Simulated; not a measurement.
**MnS2: exchange against strain, a fit and a prediction**

One exchange coupling of MnS2 was computed for several values of isotropic strain. Fit a simple law to all rows but one, and predict the row left out.

Main program and level: unnamed code; PBEsol with U = 4 eV on Mn d; plane-wave spin-polarised DFT, collinear, PAW, exchange couplings from one run's states; PAW set soft_1.

## (1) The structure

It takes space group R-3m (No. 166, trigonal). Conventional cell: a = 3.362 Å, b = 3.362 Å, c = 19.585 Å, α = 90.00°, β = 90.00°, γ = 120.00°. Mn has 6 S at 2.34 Å nearest. Nearest to S lie 3 Mn at 2.34 Å. Farther neighbours and most contacts between anions are not listed.

## (2) The reference run

Input file input.yaml:

```yaml
crystal:
  lattice:
    - [1.6810790954, 0.9705714683, 6.5283768419]
    - [-1.6810790954, 0.9705714683, 6.5283768419]
    - [0.0, -1.9411429365, 6.5283768419]
  atoms:
    - { symbol: Mn, position: [0.0, 0.0, 0.0], spin: 3.4 }
    - { symbol: S, position: [0.5999291, 0.5999291, 0.5999291] }
    - { symbol: S, position: [0.4000709, 0.4000709, 0.4000709] }
magnetization:
  spin_polarized: true
kpoints:
  mp_grid: { grid: [10, 10, 10] }
  band_path:
    path:
      - [0.0, 0.0, 0.0]
      - [0.5, 0.5, 0.5]
      - [0.8185982244, 0.1814017756, 0.5]
      - [0.5, -0.1814017756, 0.1814017756]
      - [0.5, 0.0, 0.0]
      - [0.0, 0.0, 0.0]
      - [0.3407008878, -0.3407008878, 0.0]
    npoints: 11
hamiltonian:
  xc: pbesol
  hubbard:
    sites: [{ species: Mn, l: d, u_eff: 4.0, starting_ns: occupation_matrices }]
    projectors: ortho-atomic
  pseudopotentials: { kind: paw, paw: { folder: soft_1 }, xc_functional: pbe }
scf:
  occupations: { method: fermi_dirac, width: 0.05 }
  lower_state_search: "off"
output:
  write_bands: true
  eigenstates:
    nscf_kmesh: { grid: [10, 10, 10] }
    top_band: c28
    exchange_couplings: { magnetic: [{ species: Mn }] }
checkpoint:
  read: ground.run
```

On the command line:

```
dft run input.yaml --threads 4 --pin off --max-ram 8192MiB --backend cpu --events-out ev --progress --plain --runs-dir out
```

Numbers of over 12 decimals in the logs are rounded to 6 here.

The program printed:

```text
[...]
k-point 0 ↑: bands = [... 10 lower, 1.2381, 2.9624, 5.3938, 6.0342, 6.0342, 7.7185, 7.7185, 11.7647, ... 2 higher]
  k-point 1 ↑: bands = [... 10 lower, 1.2147, 2.9298, 5.4292, 5.5967, 5.9012, 7.1504, 7.6176, 12.1253, ... 2 higher]
  k-point 2 ↑: bands = [... 10 lower, 1.1218, 2.8043, 4.4290, 5.4908, 5.5261, 6.4325, 7.4573, 12.4311, ... 2 higher]
  k-point 115 ↓: bands = [... 10 lower, 5.8087, 5.8087, 7.6636, 7.6636, 8.5752, 9.5492, 9.5492, 11.8588, ... 2 higher]
Occupation matrices written to <dir>
[key lines of the parts left out:]
SCF converged after 12 iterations
Magnetization: 3.0002 μB (15.0001 up, 11.9999 down)
Free energy (F): -5637.817878 eV
Fermi energy:    6.049415 eV
```

Elapsed: 4.8 min, on 4 threads of Arm Neoverse V1, shared host; peak memory 1.7 GiB.

The state is ferromagnetic, the couplings are taken by the formula for constrained moments, and E = −Σ J_ij e_i·e_j over ordered pairs of unit vectors. The series follows the Mn–Mn pairs at 3.36 Å that are the strongest in this run. The other runs scale the cell and the atoms with it by 1 + ε, without relaxing, and converge the same order anew.

## (3) The series

| strain ε (%) | J (meV) | mean-field temperature (K) | largest moment (μB) | cheapest rotation on the mesh | gap |
| --- | --- | --- | --- | --- | --- |
| -4 | 8.204 | 292 | 3.04 | negative | open |
| -2 | 9.247 | 374 | 3.20 | not negative | open |
| -1 | ? | ? | ? | ? | ? |
| 0 | 10.37 | 454 | 3.37 | not negative | open |
| +1 | 10.93 | 494 | 3.46 | not negative | none |
| +2 | 11.41 | 530 | 3.54 | not negative | none |
| +4 | 12.4 | 605 | 3.70 | not negative | none |

The cheapest rotation is the lowest energy of a small turn of the moments; a negative one marks a state that is not the lowest by its couplings. Wanted: J at strain ε = -1 %.

## (4) The fit

J is a net of several terms, and no law is assured; as a first guess try a power of the distance, |J| ∝ d^(−n), a straight line of ln|J| against ln(1 + ε): ln|J| = a + b ln(1 + ε), with n = −b.

| x = ln(1 + ε) | y = ln\|J\| | x − x̄ | y − ȳ | fit |
| --- | --- | --- | --- | --- |
| -0.04082 | 2.105 | -0.0421 | -0.231 | 2.116 |
| -0.02020 | 2.224 | -0.0215 | -0.111 | 2.223 |
| 0 | 2.339 | -0.00132 | 0.00366 | 2.328 |
| 0.009950 | 2.392 | 0.00863 | 0.0563 | 2.380 |
| 0.01980 | 2.434 | 0.0185 | 0.0992 | 2.432 |
| 0.03922 | 2.518 | 0.0379 | 0.182 | 2.533 |

With x̄ = 0.001325 and ȳ = 2.335, least squares gives b = Σ(x − x̄)(y − ȳ)/Σ(x − x̄)² = 5.212 and a = ȳ − b x̄ = 2.328. At x = -0.01005 the line gives y = 2.276, so J = 9.74 meV.

## (5) Outcome

| Quantity | Value |
| --- | --- |
| J predicted by the fit | 9.74 meV |
| J of the withheld run | 9.81 meV |
| mean-field temperature of the withheld run | 414 K |
| largest moment of the withheld run | 3.29 μB |
| its cheapest rotation and gap | not negative, open |

**Reading.** The fit predicts 9.74 meV, and the withheld run gave 9.81 meV: a miss of under 1 %. The line holds the rows used within 2 % of J. The mean exponent is n = -5.2; between neighbouring rows it runs from -5.8 to -4.3. This coupling grows as the lattice expands, against what falling overlap alone would give. In 7 of the 7 runs the program gave no Tyablikov temperature (state not lowest and mean unsettled). Some runs did not keep the typed orbital occupations. Where the cheapest rotation is negative the state is not the lowest by its own couplings, or nearly so, and the mean-field temperature can be that of another order; the fit is made on J alone.

**Limits.** Computed site moments are counted inside spheres whose size follows the cell. Atoms were strained with the cell and not relaxed. Temperatures are mean-field values for classical spins, which lie above the model's own transition. Against total energies, these couplings put the other orders at 90 meV («antiferro q=(0,0,1/2) +−», self-consistent 88) a magnetic atom above «ferro +» (free energies at a smearing of 0.05 eV; pairs out to 11.6 Å, the last 1 Å of which moves the sums by up to 0.015 meV; q in fractions of the reciprocal vectors of the smallest cell). The cell is a computed entry of a database, at its computed volume; whether it is the phase that this substance takes at low temperature was not checked, so the results belong to this structure alone. Left out of this account: 1 Monte Carlo run that failed a check (kept pairs that miss the full mean field or do not join the spins in all directions, a cold end out of equilibrium, or a doubtful anisotropy). The program's own search for lower states was off in the run that this rests on.

[Logs and program files are shortened in this print: banners, set-up blocks, solver, clock and traceback lines can be left out without a mark of their own.]

[Logs are printed without paths, hosts, clocks, repeated set-up lines and the standing remarks that a program may print on its own settings, such as how far it seeks lower states.]

[Hosts, paths, dates, database ids (printed as entryN), source tags and the programs' standing remarks are cut or masked in the printed files.]

[Where a cell is said to come from a database of computed structures, the database is the Materials Project.]
